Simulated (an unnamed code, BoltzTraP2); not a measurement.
# VCl2O: band edges, effective masses and transport, part 3 of 6

Wanted: the gap, valleys, effective masses and constant-relaxation-time transport of VCl2O.

unnamed code; DFT LDA+U, scalar-relativistic, plane waves, PAW.

So far, gap on the ground-state mesh (eV): step 2 (a first look on a coarse mesh) 1.66; step 3 (relaxing cell and atoms, other starting moments, lower state …) 1.65.

### Step 4. Relaxing the structure

Gaps and masses hang on the geometry, which is therefore relaxed at this level first.

The input, input.yaml:

```yaml
crystal:
  lattice:
    - [-1.7042814757, 5.7113681986, 1.8205295804]
    - [1.7042814757, -5.7113681986, 1.8205295804]
    - [1.7042814757, 5.7113681986, -1.8205295804]
  atoms:
    - { symbol: V, position: [0.9345210751, 0.9345210751, 0.0], spin: 0.82 }
    - { symbol: Cl, position: [0.8570129997, 0.4983191725, 0.3586938272] }
    - { symbol: Cl, position: [0.1396253453, 0.4983191725, 0.6413061728] }
    - { symbol: O, position: [0.4841555799, 0.4841555799, 0.0], spin: -0.12 }
kpoints:
  mp_grid: { grid: [12, 12, 12] }
hamiltonian:
  xc: lda
  hubbard: { sites: [{ species: V, l: d, u_eff: 3.25 }] }
scf:
  occupations: { method: gaussian, width: 0.02 }
output:
  forces: true
  stress: true
  eigenvalues: true
  populations: true
  write_density: true
  write_potential: true
  elf: true
  volumetric_format: npy
magnetization:
  spin_polarized: true
relax:
  adjacent_minimum: "off"
  f_tol: 0.005
  max_steps: 80
  cell: { stress_tol: 0.05 }
```

Launch:

```
$ dft run input.yaml --threads 2 --pin off --max-ram 5120MiB --backend cpu --events-out ev --progress --plain --runs-dir out
```

Numbers of over 12 decimals in the logs are rounded to 6 here.

Log:

```text
[...]
Crystal: 4 atoms, lattice volume = 70.883 Å³
Basis set: ecut = 420 eV, 1389 PW (Γ), FFT grids on a1+a2, a2, a2+a3
Bands: 21, of which v1, the nominal top of the filled ones, is band 17 counted from 1 (16 counted from 0)
Symmetry: 4 space group operations
[...]
k-points: 280 of 1728 (time reversal used)
[...]
Starting moments: Σ|m| = 0.94 μB on 2 of 4 sites
[...]
SCF iter   1: F=—  HF=-5505.322907 eV  |F-HF|=—  |Δ(HF+E_count)|=         —  Δρ=6.08e-2 (↑6.08e-2 ↓2.66e-2)  dr2=8.82e0  dr2_m=3.79e-1  M=1.000 μB ∫|m|=1.513 μB  β_m=1.00  ethr=3.10e-3  ⟨swp⟩=6.2  Hψ=54360  notcnv=0
[...]
SCF iter  26: F=-5504.873977 eV  HF=-5504.873977 eV  |F-HF|=3.18e-11  |Δ(HF+E_count)|=   1.31e-8  Δρ=2.54e-6 (↑2.54e-6 ↓1.13e-6)  dr2=2.05e-9  dr2_m=2.12e-9  M=1.000 μB ∫|m|=1.398 μB  ethr=2.90e-10  ⟨swp⟩=5.6  Hψ=65376  notcnv=0
SCF 1 converged in 26 iterations: F = -5504.873977 eV  dr2 = 2.05e-9
[...]
relax step   1: F+E_penalty+E_count = -5504.87397713 eV  Δ(F+E_penalty+E_count) = +0.000e0 eV  max|allowed force component| = 8.751e-3 eV/Å  Δτ_max = 0.0000 Å  P = -0.200 GPa  Ω = 70.883 Å³  (26 SCF iters, dr2 threshold 1.00e-7 eV, accepted)
Crystal: 4 atoms, lattice volume = 70.278 Å³
Basis set: ecut = 420 eV, 1377 PW (Γ), FFT grids on a1+a2, a2, a2+a3
[...]
SCF iter   7: F=-5504.875286 eV  HF=-5504.875286 eV  |F-HF|=6.13e-9  |Δ(HF+E_count)|=   7.85e-8  Δρ=4.06e-6 (↑4.06e-6 ↓2.29e-6)  dr2=4.19e-9  dr2_m=5.27e-9  M=1.000 μB ∫|m|=1.396 μB  ethr=2.08e-10  ⟨swp⟩=5.3  Hψ=66955  notcnv=0
SCF 2 converged in 7 iterations: F = -5504.875286 eV  dr2 = 4.19e-9
relax step   2: F+E_penalty+E_count = -5504.87528595 eV  Δ(F+E_penalty+E_count) = -1.309e-3 eV  max|allowed force component| = 1.897e-2 eV/Å  Δτ_max = 0.0129 Å  P = -0.023 GPa  Ω = 70.278 Å³  energy of the carried Pulay correction = +9.330e-4 eV  (7 SCF iters, dr2 threshold 1.65e-7 eV, accepted)
Crystal: 4 atoms, lattice volume = 70.311 Å³
[...]
SCF iter   6: F=-5504.875324 eV  HF=-5504.875324 eV  |F-HF|=3.74e-9  |Δ(HF+E_count)|=   1.36e-8  Δρ=3.56e-6 (↑3.56e-6 ↓2.18e-6)  dr2=1.21e-8  dr2_m=2.97e-9  M=1.000 μB ∫|m|=1.397 μB  ethr=1.51e-10  ⟨swp⟩=7.0  Hψ=63284  notcnv=0
SCF 3 converged in 6 iterations: F = -5504.875324 eV  dr2 = 1.21e-8
relax step   3: F+E_penalty+E_count = -5504.87532431 eV  Δ(F+E_penalty+E_count) = -3.836e-5 eV  max|allowed force component| = 9.469e-3 eV/Å  Δτ_max = 0.0017 Å  P = -0.000 GPa  Ω = 70.311 Å³  energy of the carried Pulay correction = +8.819e-4 eV  (6 SCF iters, dr2 threshold 4.99e-8 eV, accepted)
[...]
relax step   4: F+E_penalty+E_count = -5504.87538225 eV  Δ(F+E_penalty+E_count) = -5.794e-5 eV  max|allowed force component| = 7.365e-3 eV/Å  Δτ_max = 0.0004 Å  P = +0.007 GPa  Ω = 70.283 Å³  energy of the carried Pulay correction = +9.261e-4 eV  (6 SCF iters, dr2 threshold 5.60e-9 eV, accepted)
[...]
relax step   5: F+E_penalty+E_count = -5504.87538982 eV  Δ(F+E_penalty+E_count) = -7.567e-6 eV  max|allowed force component| = 2.537e-2 eV/Å  Δτ_max = 0.0019 Å  P = -0.007 GPa  Ω = 70.268 Å³  energy of the carried Pulay correction = +9.487e-4 eV  (7 SCF iters, dr2 threshold 3.39e-9 eV, rejected (line search))
[...]
relax step   6: F+E_penalty+E_count = -5504.87540196 eV  Δ(F+E_penalty+E_count) = -1.971e-5 eV  max|allowed force component| = 7.664e-4 eV/Å  Δτ_max = 0.0006 Å  P = +0.006 GPa  Ω = 70.272 Å³  energy of the carried Pulay correction = +9.435e-4 eV  (10 SCF iters, accepted)
[...]
SCF iter   7: F=-5504.874515 eV  HF=-5504.874515 eV  |F-HF|=0.00e0  |Δ(HF+E_count)|=  2.36e-11  Δρ=9.54e-8 (↑9.54e-8 ↓3.63e-8)  dr2=3.31e-12  dr2_m=1.44e-12  M=1.000 μB ∫|m|=1.397 μB  ethr=1.00e-12  ⟨swp⟩=5.0  Hψ=46812  notcnv=0
SCF 7 converged in 7 iterations: F = -5504.874515 eV  dr2 = 3.31e-12
relax step   7: F+E_penalty+E_count = -5504.87451490 eV  Δ(F+E_penalty+E_count) = +8.871e-4 eV  max|allowed force component| = 7.803e-4 eV/Å  Δτ_max = 0.0000 Å  P = -0.016 GPa  Ω = 70.272 Å³  stress off target by 2.89e-2 GPa  SCF on the basis re-selected at this cell (its energy is not comparable with the rows above)  (7 SCF iters)
[...]
SCF converged after 7 iterations
Magnetization: 1.0000 μB (17.0000 up, 16.0000 down)
Absolute magnetization: 1.3967 μB (∫|ρ↑−ρ↓|, with the PAW one-centre terms)
[...]
Per-site moments (μB) at R_I (Å): [(0.742430, 0.676462), (-0.021354, 0.972743), (-0.021354, 0.972743), (-0.110531, 0.676462)]
Free energy (F): -5504.874515 eV
[...]
Internal energy: -5504.874515 eV  (E = F + TS)
E sigma→0 (E₀):  -5504.874515 eV
Fermi energy:    5.274169 eV
[...]
--- Forces (eV/Å), atoms counted from 1 ---
  atom   1  V      0.00000000    -0.00000000     0.00067912
  atom   2  Cl    -0.00000000    -0.00064096     0.00005113
  atom   3  Cl     0.00000000     0.00064096     0.00005113
  atom   4  O     -0.00000000    -0.00000000    -0.00077993
  max |Σ_I F_I| component: 1.45e-6 eV/Å
--- Stress (GPa, compression-positive) ---
        0.002655       0.000000       0.000000
        0.000000      -0.020623      -0.000000
        0.000000      -0.000000      -0.028913
  P = ⅓ Tr σ = -0.0156 GPa (-0.156 kbar)
--- Band table (eV; the first three rows and the last of 560) ---
  k-point 0 ↑: bands = [... 13 lower, 3.4518, 3.6747, 3.9971, 4.2161, 6.2319, 6.6171, 7.7429, 7.8768]
  k-point 1 ↑: bands = [... 13 lower, 3.1585, 3.8111, 3.9616, 4.1825, 6.2339, 6.5984, 7.7202, 7.9502]
  k-point 2 ↑: bands = [... 13 lower, 3.2363, 3.6830, 3.9738, 4.1373, 6.2890, 6.5404, 7.7138, 8.0566]
  k-point 279 ↓: bands = [... 13 lower, 3.5141, 3.6609, 3.7389, 7.0360, 7.2512, 7.4310, 8.7415, 8.8967]
Occupation matrices written to <dir>
--- Relaxed structure (6 steps of the walk, 5 accepted, 1 SCFs on fresh bases) ---
[...]
cell:  # Å, volume = 70.2716 Å³
    - [-1.704051, 5.667459, 1.819066]
    - [1.704051, -5.667459, 1.819066]
    - [1.704051, 5.667459, -1.819066]
  atoms:
    - { symbol: V, position: [0.934482, 0.934482, 0] }
    - { symbol: Cl, position: [0.856220, 0.498553, 0.357668] }
    - { symbol: Cl, position: [0.140885, 0.498553, 0.642332] }
    - { symbol: O, position: [0.483727, 0.483727, 0] }
--- Löwdin populations: 4 sites ---
  site symbol       q [e]    m [muB]
     0      V     11.8387     1.1997
     1     Cl      7.2554    -0.0301
     2     Cl      7.2554    -0.0301
     3      O      6.5142    -0.1515
  spilling = 0.004135 (of n_electrons = 33.000000)
```

It took 3.5 min on 2 threads of Intel Xeon 6975P-C (Granite Rapids), shared host; peak memory 1.5 GiB.

Step by step:

| step | energy less that of the first step (eV) | largest force component (eV/Å) | pressure (GPa) | volume (Å³) |
| --- | --- | --- | --- | --- |
| 1 | 0.0000 | 0.0088 | -0.20 | 70.88 |
| 2 | -0.0013 | 0.0190 | -0.02 | 70.28 |
| 3 | -0.0013 | 0.0095 | 0.00 | 70.31 |
| 4 | -0.0014 | 0.0074 | 0.01 | 70.28 |
| 5 | -0.0014 | 0.0254 | -0.01 | 70.27 |
| 6 | -0.0014 | 0.0008 | 0.01 | 70.27 |
| 7* | -0.0005 | 0.0008 | -0.02 | 70.27 |

Relaxation steps marked * repeat the geometry before them on a plane-wave basis chosen anew for their cell, so energy and pressure can jump there. Relaxation step 5 was tried and not accepted.

The run keeps the 4 symmetry operations that it works with, so distortions that break them were not tested.

| conventional cell, symmetrised | before | after | change |
| --- | --- | --- | --- |
| a (Å) | 3.409 | 3.408 | -0.0 % |
| b (Å) | 11.423 | 11.335 | -0.8 % |
| c (Å) | 3.641 | 3.638 | -0.1 % |
| volume (Å³/atom) | 17.72 | 17.57 | -0.9 % |

The atoms that moved most (Å, as changes of fractional coordinates times the final cell):

| atom | dx | dy | dz | length |
| --- | --- | --- | --- | --- |
| Cl2 | 0.000 | -0.012 | 0.001 | 0.012 |
| Cl3 | 0.000 | 0.012 | 0.001 | 0.012 |

Final coordinates:

```xyz
4
Lattice="-1.7041 5.6675 1.8191 1.7041 -5.6675 1.8191 1.7041 5.6675 -1.8191" Properties=species:S:1:pos:R:3 pbc="T T T"
V     0.0000    0.0000    3.3998
Cl    0.0000    4.0541    1.8138
Cl    1.7041    1.6133   -0.0053
O     0.0000    0.0000    1.7599
```

Numbers from this step:

```
free energy                         : -5504.8745 eV
magnetization                       : 1.0000 μB
absolute magnetization              : 1.397 μB
site moments                        : 0.7424, -0.02135, -0.02135, -0.1105 μB
pressure                            : -0.01563 GPa
energy per atom                     : -1376.2186 eV
volume per atom                     : 17.57 Å³
gap by spin                         : 1.644, 2.634 eV
VBM k                               : 0.3333, -0.3333, -0.4167
gap on the ground-state mesh        : 1.644 eV
direct gap on the ground-state mesh : 1.904 eV
```

Spin density in the ac plane of the cell as run, not the conventional one, at fractional y = 0.484, with atoms of Cl and O within 0.2 Å of it.

Ten even steps from '_' (-0.19 e/Å³) to '@' (0.04 e/Å³), each cell a mean:
```
%%%%%%%%%%%%##==__..**%%%%%%%%%%%%
%%%%%%%%%%%%%%##++==**%%%%%%%%%%%%
%%%%%%%%%%%%%%%%######%%%%%%%%%%%%
##%%%%%%%%%%%%%%%%%%%%%%@@@@%%%%%%
####%%%%%%%%%%%%%%%%%%%%@@@@@@%%%%
####%%%%%%%%%%%%%%%%%%%%%%@@@@%%%%
######%%%%%%%%%%%%%%%%%%%%%%@@@@%%
%%########%%%%%%%%%%%%%%%%%%%%%%%%
%%%%########%%%%%%%%%%########%%%%
%%%%%%%%%%%%%%%%%%%%%%%%########%%
%%%%%%%%%%%%%%%%%%%%%%%%%%%%%%####
%%%%%%%%%%%%%%%%%%%%%%%%%%%%%%####
%%%%%%%%%%%%%%%%%%%%%%%%%%%%%%%%##
##%%%%%%%%%%####%%%%%%%%%%%%%%%%##
%%%%%%%%%%##****##%%%%%%%%%%%%%%%%
%%%%%%%%%%##++----##%%%%%%%%%%%%%%
%%%%%%%%%%##**..__--##%%%%%%%%%%%%
```
Columns run along a (6.2 Å), rows up along c (6.2 Å). Atoms in or near the plane, at fractional coordinates: Cl at (0.86, 0.36), Cl at (0.14, 0.64), O at (0.48, 0.00).

ELF in the ac plane of the cell as run, not the conventional one, at fractional y = 0.484, with atoms of Cl and O within 0.2 Å of it. It is the smooth field of the valence electrons, not physical close to the nuclei.

Ten even steps from '_' (0.01) to '@' (0.88), each cell a mean:
```
..________::**%%**##%%**..__::--::
**==..______--##%%%%@@##--..--**##
@@%%**--______--**%%%%**--..--%%@@
@@@@@@%%--______..--==--::..--##@@
@@%%@@@@%%--________......__..**@@
%%**++%%@@##::____::::::......--%%
%%##==**@@@@++____==**##**--....++
++%%%%%%@@@@##::__==%%@@@@%%**::::
::++%%@@@@@@%%==__--%%@@@@@@%%**--
--::==##@@@@%%++__..**@@@@####%%##
**::..::++**++==..__--%%@@##==**%%
@@++..__........____..**@@@@****%%
@@##::__..::..________::##@@@@%%@@
@@%%==..--****++::______::**@@@@@@
@@%%==..--%%@@%%##==..____..==##@@
****--..::##@@%%%%%%==..______::==
..::..____++%%##++%%%%--__________
```
Columns run along a (6.2 Å), rows up along c (6.2 Å). Atoms in or near the plane, at fractional coordinates: Cl at (0.86, 0.36), Cl at (0.14, 0.64), O at (0.48, 0.00).

ELF of down spins in the ac plane of the cell as run, not the conventional one, at fractional y = 0.484, with atoms of Cl and O within 0.2 Å of it. It is the smooth field of the valence electrons, not physical close to the nuclei.

Ten even steps from '_' (0.01) to '@' (0.87), each cell a mean:
```
..________::##%%**##@@**..__::--::
**==..______--##%%%%@@##--..--####
@@%%**--______--**%%%%**--..==%%@@
@@@@@@%%--______..--==--::__--%%@@
@@%%@@@@%%--________....____..**@@
@@**++%%@@##::____::::::..____==%%
%%##==**@@@@++__..==**##**==....++
**%%%%%%@@@@##::__==%%@@@@%%**--::
::**%%@@@@@@%%==__--%%@@@@@@@@##--
--::++##@@@@%%++__..**@@@@####%%##
##::..--++**++==..__--%%@@##==**@@
@@++..__........____..**@@@@****%%
@@##::__..::..________::**@@@@%%@@
@@%%==..--****++::______::**@@@@@@
@@%%==..--%%@@%%##==..____..==##@@
****--..::##@@%%%%%%==..______::==
..::..____++%%##++%%%%--__________
```
Columns run along a (6.2 Å), rows up along c (6.2 Å). Atoms in or near the plane, at fractional coordinates: Cl at (0.86, 0.36), Cl at (0.14, 0.64), O at (0.48, 0.00).

[end of part 3 of 6]

[Launcher and loader lines and one remark on files are left out of these logs.]

[Logs are printed without paths, hosts, clocks, repeated set-up lines and the standing remarks that a program may print on its own settings, such as how far it seeks lower states.]

[Hosts, paths, dates, database ids (printed as entryN), source tags and the programs' standing remarks are cut or masked in the printed files.]
